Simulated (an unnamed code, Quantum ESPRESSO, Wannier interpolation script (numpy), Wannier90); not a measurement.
# Au: cost and accuracy of the Hall conductivities

Aim: repeat the whole chain for Au with tighter settings, and see what each step buys.

Calculated with the unnamed code; PBE, plane waves, spinors with spin–orbit coupling; Wannier interpolation.

This is a report of a sequence of runs, with most program output left out.

The database entry behind the starting cell differs from later determinations by our own check (0.1 to 0.3 % short, probably kX units), so it need not match the best structure at ambient conditions.

**1. Starting point**

Symmetry: Fm-3m, No. 225, cubic system. The conventional cell has a = 4.070 Å, b = 4.070 Å, c = 4.070 Å, α = 90.00°, β = 90.00°, γ = 90.00°. Au has 12 Au at 2.88 Å nearest.

Coordinates:

```cif
data_structure
_symmetry_space_group_name_H-M 'P 1'
_symmetry_Int_Tables_number 1
_cell_length_a 2.8779
_cell_length_b 2.8779
_cell_length_c 2.8779
_cell_angle_alpha 60.000
_cell_angle_beta 60.000
_cell_angle_gamma 60.000
_cell_volume 16.85
loop_
_atom_site_label
_atom_site_type_symbol
_atom_site_fract_x
_atom_site_fract_y
_atom_site_fract_z
_atom_site_occupancy
Au1 Au 0.00000 0.00000 0.00000 1
```

The cell is taken from the Crystallography Open Database. 

**2. The state with spin–orbit coupling, the unnamed code**

Without spin–orbit coupling the spin Hall conductivity of a non-magnetic crystal vanishes, so the run uses two-component states. It also sets the energy scale for the windows of the Wannier step. A path through the zone is solved too, as a test for the model.

input.yaml reads:

```yaml
crystal:
  lattice:
    - [0.0, 2.035, 2.035]
    - [2.035, 0.0, 2.035]
    - [2.035, 2.035, 0.0]
  atoms:
    - { symbol: Au, position: [0.0, 0.0, 0.0] }
kpoints:
  mp_grid: { grid: [7, 7, 7] }
  band_path:
    path:
      - [0.0, 0.0, 0.0]
      - [0.5, 0.0, 0.5]
      - [0.625, 0.25, 0.625]
      - [0.375, 0.375, 0.75]
      - [0.0, 0.0, 0.0]
      - [0.5, 0.5, 0.5]
    npoints: 15
scf:
  occupations: { method: fermi_dirac, width: 0.05 }
  n_extra_bands: 9
  max_iter: 120
hamiltonian:
  xc: pbe
  pseudopotentials: { kind: nc_fr }
magnetization:
  noncollinear: true
  spin_orbit: true
basis:
  ecutwfc: 720.0
output:
  write_bands: true
  eigenvalues: true
checkpoint:
  write: ck
```

Run with:

```console
dft run input.yaml --threads 4 --pin off --max-ram 8192MiB --backend cpu --events-out ev --progress --plain --runs-dir out
```

Elapsed: 5.3 s, on 4 threads of Arm Neoverse N1, shared host; peak memory 0.32 GiB; 20 s of CPU time.

Read from the output:

* Fermi energy: 20.59 eV

The run, held to time reversal, converged; its Fermi energy lies at 20.59 eV on this program's zero.

The cutoff lies under the one recommended for these potentials, to save time; total energies need not be converged at it.

**3. The Wannier set**

Hall sums need up to millions of k-points, far too many to solve directly. Wannier functions carry the Hamiltonian from a coarse mesh to any point. States in the frozen window are kept exactly on the mesh, and the wide outer window gives the s and p orbitals states to project on.

Trial orbitals: Au 6s, Au 6p and Au 5d (18 spinor functions). The windows are counted from the Fermi energy of the run before: outer to 37.9 eV above it, frozen to 2.0 eV.

input.yaml, the sections that differ from step 2:

```yaml
kpoints:
  mp_grid: { grid: [7, 7, 7] }
checkpoint:
  read: ck
  post_process_only: true
output:
  wannier:
    kmesh: [5, 5, 5]
    projections:
      - { species: Au, l: s, shell: 6 }
      - { species: Au, l: p, shell: 6 }
      - { species: Au, l: d, shell: 5 }
    seedname: w
    disentanglement: { window: [10.91, 58.44], frozen_window: [10.91, 22.59] }
# crystal, scf, hamiltonian, magnetization, basis: as in step 2
```

The run warns that some states missed the solver's threshold; the test on the path below shows whether that reached the model.

The run wrote the overlaps, projections and energies for the next step.

**4. Interpolation on dense meshes**

Now the model is summed over the zone. Several meshes show the convergence; the finer ones use the symmetry of the state to skip equivalent points.

A script picks the subspace from the projections, lowers the spread by a short descent, and takes spin and orbital operators from the orthonormalised projections. Pairs of states closer than 0.02 eV are damped in the spin and orbital sums (the key broadening serves the optics alone). Meshes are rounded to multiples of the Wannier mesh, and the results are averaged over the point group, which imposes its zeros and equalities. The tops of the windows are set anew from the energies on the Wannier mesh. 

berry.in reads:

```
seed = w
model = projections
fermi_energy = 20.59007
temperature = 300
threads = 4
electrons = 11
meshes = 40 40 40  90 90 90  135 135 135
reduce_mesh = true
outer_window = 10.91 58.13
frozen_window = 10.91 22.59
subspace_iterations = 15
spread_steps = 150
start = atomic
broadening = 0.2
bands_file = bands.tsv
path = 0 0 0  0.5 0 0.5  0.625 0.25 0.625  0.375 0.375 0.75  0 0 0  0.5 0.5 0.5
check_window = 1.5
```

Run with:

```console
python berry.py berry.in
```

Wall time 51 s (4 threads); peak memory 0.22 GiB; 3.1 min of CPU time.

The model misses the run's bands near the Fermi energy by more than 50 meV r.m.s. or 400 meV, so its sums are not taken as properties.

Read from the output:

| Property | Result |
| --- | --- |
| least singular value of the projections | 0.07133 |
| miss along the path near the Fermi energy, r.m.s. | 0.2243 eV |
| miss along the path near the Fermi energy, largest | 0.3961 eV |

**5. Self-consistent run, the unnamed code**

The chain is run anew with the cutoff, the self-consistent mesh, the Wannier mesh and the top of the frozen window raised together, so their effects aren't told apart.

input.yaml, the sections that differ from step 3:

```yaml
kpoints:
  mp_grid: { grid: [9, 9, 9] }
  band_path:
    path:
      - [0.0, 0.0, 0.0]
      - [0.5, 0.0, 0.5]
      - [0.625, 0.25, 0.625]
      - [0.375, 0.375, 0.75]
      - [0.0, 0.0, 0.0]
      - [0.5, 0.5, 0.5]
    npoints: 15
basis:
  ecutwfc: 830.0
output:
  write_bands: true
  eigenvalues: true
checkpoint:
  write: ck
# crystal, scf, hamiltonian, magnetization: as in step 3
```

Run with:

```console
dft run input.yaml --threads 4 --pin off --max-ram 8192MiB --backend cpu --events-out ev --progress --plain --runs-dir out
```

It took 7.4 s on 4 threads; peak memory 0.37 GiB.

Read from the output:

| Property | Result |
| --- | --- |
| Fermi energy | 20.94 eV |

The run, held to time reversal, converged; its Fermi energy lies at 20.94 eV on this program's zero.

Against the run before, the free energy moves by -150 meV an atom.

**6. Overlaps and projections**

The Wannier step is made anew for this run.

Trial orbitals: Au 6s, Au 6p and Au 5d (18 spinor functions). The windows are counted from the Fermi energy of the run before: outer to 37.9 eV above it, frozen to 3.0 eV.

input.yaml, the sections that differ from step 5:

```yaml
kpoints:
  mp_grid: { grid: [9, 9, 9] }
checkpoint:
  read: ck
  post_process_only: true
output:
  wannier:
    kmesh: [6, 6, 6]
    projections:
      - { species: Au, l: s, shell: 6 }
      - { species: Au, l: p, shell: 6 }
      - { species: Au, l: d, shell: 5 }
    seedname: w
    disentanglement:
      window: [10.89, 58.79]
      frozen_window: [10.89, 23.94]
      conv_tol: 1.0e-07
      mix: 1.0
    minimise: true
    conv_tol: 1.0e-05
    max_iter: 1500
    write_tb: true
# crystal, scf, hamiltonian, magnetization, basis: as in step 5
```

Read from the output:

| Property | Result |
| --- | --- |
| gauge-invariant spread | 14.04 Å² |
| total spread | 17.68 Å² |
| line searches of the spread | 75 |
| subspace iterations | 59 |
| mean miss of frozen states between mesh points | 0.004730 eV |

The run warns that some states missed the solver's threshold; the test on the path below shows whether that reached the model.

**7. Interpolation on dense meshes**

The script again builds its own model from the overlaps and sums it.

berry.in reads:

```
seed = w
model = projections
fermi_energy = 20.94116
temperature = 300
threads = 4
electrons = 11
meshes = 42 42 42  90 90 90  132 132 132
reduce_mesh = true
outer_window = 10.89 58.13
frozen_window = 10.89 23.94
subspace_iterations = 15
spread_steps = 150
start = atomic
l_leaves_out = 2  # p shells of the metals
broadening = 0.1
bands_file = bands.tsv
path = 0 0 0  0.5 0 0.5  0.625 0.25 0.625  0.375 0.375 0.75  0 0 0  0.5 0.5 0.5
check_window = 1.5
```

Run with:

```console
python berry.py berry.in
```

Wall time 58 s (4 threads); peak memory 0.33 GiB.

Counting electrons on the dense mesh moves the Fermi energy by +171 meV from the typed one; the mesh and smearing of the self-consistent run and the miss of the model all enter. All sums of the script use the moved value.

The model follows the run's bands within 1.5 eV of the Fermi energy to 21 meV r.m.s. and 58 meV at worst, inside the 50 and 400 meV that were set as limits.

On the meshes from coarse to fine the spin Hall component z:xy at 300 K reads 365, 365 and 365 (hbar/e) S/cm. The last step changes it by under 1 %, so at the Fermi energy the sum has settled for this model.

**8. Self-consistent run, the unnamed code**

input.yaml, the sections that differ from step 6:

```yaml
kpoints:
  mp_grid: { grid: [11, 11, 11] }
  band_path:
    path:
      - [0.0, 0.0, 0.0]
      - [0.5, 0.0, 0.5]
      - [0.625, 0.25, 0.625]
      - [0.375, 0.375, 0.75]
      - [0.0, 0.0, 0.0]
      - [0.5, 0.5, 0.5]
    npoints: 15
basis:
  ecutwfc: 1030.0
output:
  write_bands: true
  eigenvalues: true
checkpoint:
  write: ck
# crystal, scf, hamiltonian, magnetization: as in step 6
```

Run with:

```console
dft run input.yaml --threads 4 --pin off --max-ram 8192MiB --backend cpu --events-out ev --progress --plain --runs-dir out
```

It took 13 s on 4 threads; peak memory 0.46 GiB.

Numbers from this step:

```
Fermi energy : 21.06 eV
```

The run, held to time reversal, converged; its Fermi energy lies at 21.06 eV on this program's zero.

Against the run before, the free energy moves by -15 meV an atom.

**9. Wannier functions**

Trial orbitals: Au 6s, Au 6p and Au 5d (18 spinor functions). The windows are counted from the Fermi energy of the run before: outer to 37.9 eV above it, frozen to 4.0 eV.

input.yaml, the sections that differ from step 8:

```yaml
kpoints:
  mp_grid: { grid: [11, 11, 11] }
checkpoint:
  read: ck
  post_process_only: true
output:
  wannier:
    kmesh: [7, 7, 7]
    projections:
      - { species: Au, l: s, shell: 6 }
      - { species: Au, l: p, shell: 6 }
      - { species: Au, l: d, shell: 5 }
    seedname: w
    disentanglement:
      window: [10.89, 58.91]
      frozen_window: [10.89, 25.06]
      conv_tol: 1.0e-07
      mix: 1.0
    minimise: true
    conv_tol: 1.0e-05
    max_iter: 1500
    write_tb: true
# crystal, scf, hamiltonian, magnetization, basis: as in step 8
```

This step gave:

```
gauge-invariant spread                         : 14.31 Å²
total spread                                   : 17.95 Å²
line searches of the spread                    : 44
subspace iterations                            : 65
mean miss of frozen states between mesh points : 0.004766 eV
```

The run warns that some states missed the solver's threshold; the test on the path below shows whether that reached the model.

**10. Interpolation on dense meshes**

berry.in reads:

```
seed = w
model = projections
fermi_energy = 21.06073
temperature = 300
threads = 4
electrons = 11
meshes = 42 42 42  91 91 91  133 133 133
reduce_mesh = true
outer_window = 10.89 58.13
frozen_window = 10.89 25.06
subspace_iterations = 15
spread_steps = 150
start = atomic
l_leaves_out = 2  # p shells of the metals
broadening = 0.2
bands_file = bands.tsv
path = 0 0 0  0.5 0 0.5  0.625 0.25 0.625  0.375 0.375 0.75  0 0 0  0.5 0.5 0.5
check_window = 1.5
```

Run with:

```console
python berry.py berry.in
```

The job ended after 63 s (4 threads; peak memory 0.49 GiB).

Counting electrons on the dense mesh moves the Fermi energy by +44 meV from the typed one; the mesh and smearing of the self-consistent run and the miss of the model all enter. All sums of the script use the moved value.

The model follows the run's bands within 1.5 eV of the Fermi energy to 25 meV r.m.s. and 92 meV at worst, inside the 50 and 400 meV that were set as limits.

On the meshes from coarse to fine the spin Hall component z:xy at 300 K reads 368, 368 and 368 (hbar/e) S/cm. The last step changes it by under 1 %, so at the Fermi energy the sum has settled for this model.

**11. Trends**

| run | spin Hall conductivity ((hbar/e) S/cm) | miss along the path near the Fermi energy, r.m.s. (eV) |
| --- | --- | --- |
| 830 eV, SCF 9×9×9, Wannier 6×6×6 | 365 | 0.0210 |
| 1030 eV, SCF 11×11×11, Wannier 7×7×7 | 368 | 0.0253 |

The runs together, line z:xy. Table of spin Hall conductivity, z:xy by shift of the Fermi energy, zero at the neutral filling; values in (hbar/e) S/cm:

```csv
shift of the Fermi energy (eV),"830 eV, SCF 9×9×9, Wannier 6×6×6","1030 eV, SCF 11×11×11, Wannier 7×7×7"
-1.50,1213,1211
-1.40,1055,1059
-1.35,990,996
-1.25,881,891
-1.20,836,846
-1.10,761,768
-1.00,700,706
-0.95,672,678
-0.85,622,628
-0.75,578,583
-0.70,558,563
-0.60,520,525
-0.55,503,508
-0.45,472,476
-0.35,443,448
-0.30,430,434
-0.20,406,410
-0.10,384,388
-0.05,374,378
0.00,365,368
0.05,356,359
0.10,347,350
0.20,331,334
0.30,316,319
0.35,310,312
0.45,297,299
0.55,285,287
0.60,280,282
0.70,270,272
0.75,266,267
0.85,257,258
0.95,249,250
1.00,246,247
1.10,239,240
1.20,233,234
1.25,230,231
1.35,226,227
1.40,224,225
1.50,220,221
```

**12. Results**

```yaml
spin_hall_conductivity_z_xy_830_ev_scf_9x9x9_wannier_6x6x6: 365 (hbar/e) S/cm
spin_hall_conductivity_z_xy_1030_ev_scf_11x11x11_wannier_7x7x7: 368 (hbar/e) S/cm
```

**Reading.** Runs whose values don't stand are left out. From the first to the last of the runs compared the spin Hall conductivity goes from 365 to 368 (hbar/e) S/cm; the last two runs agree within 1 %. Even the last cutoff lies under the one recommended for the potentials. Only the intrinsic part is computed; wherever there are carriers, scattering adds side-jump and skew parts of either sign.

[Logs and program files are shortened in this print: banners, set-up blocks, solver, clock and traceback lines can be left out without a mark of their own.]

[Logs are printed without paths, hosts, clocks, repeated set-up lines and the standing remarks that a program may print on its own settings, such as how far it seeks lower states.]

[Hosts, paths, dates, database ids (printed as entryN), source tags and the programs' standing remarks are cut or masked in the printed files.]

[Where a cell is said to come from a database of computed structures, the database is the Materials Project.]

[Lattice constants of own cells that a recipe calls measured were typed without a cited source.]

[This study's Quantum ESPRESSO runs used version 7.5.]
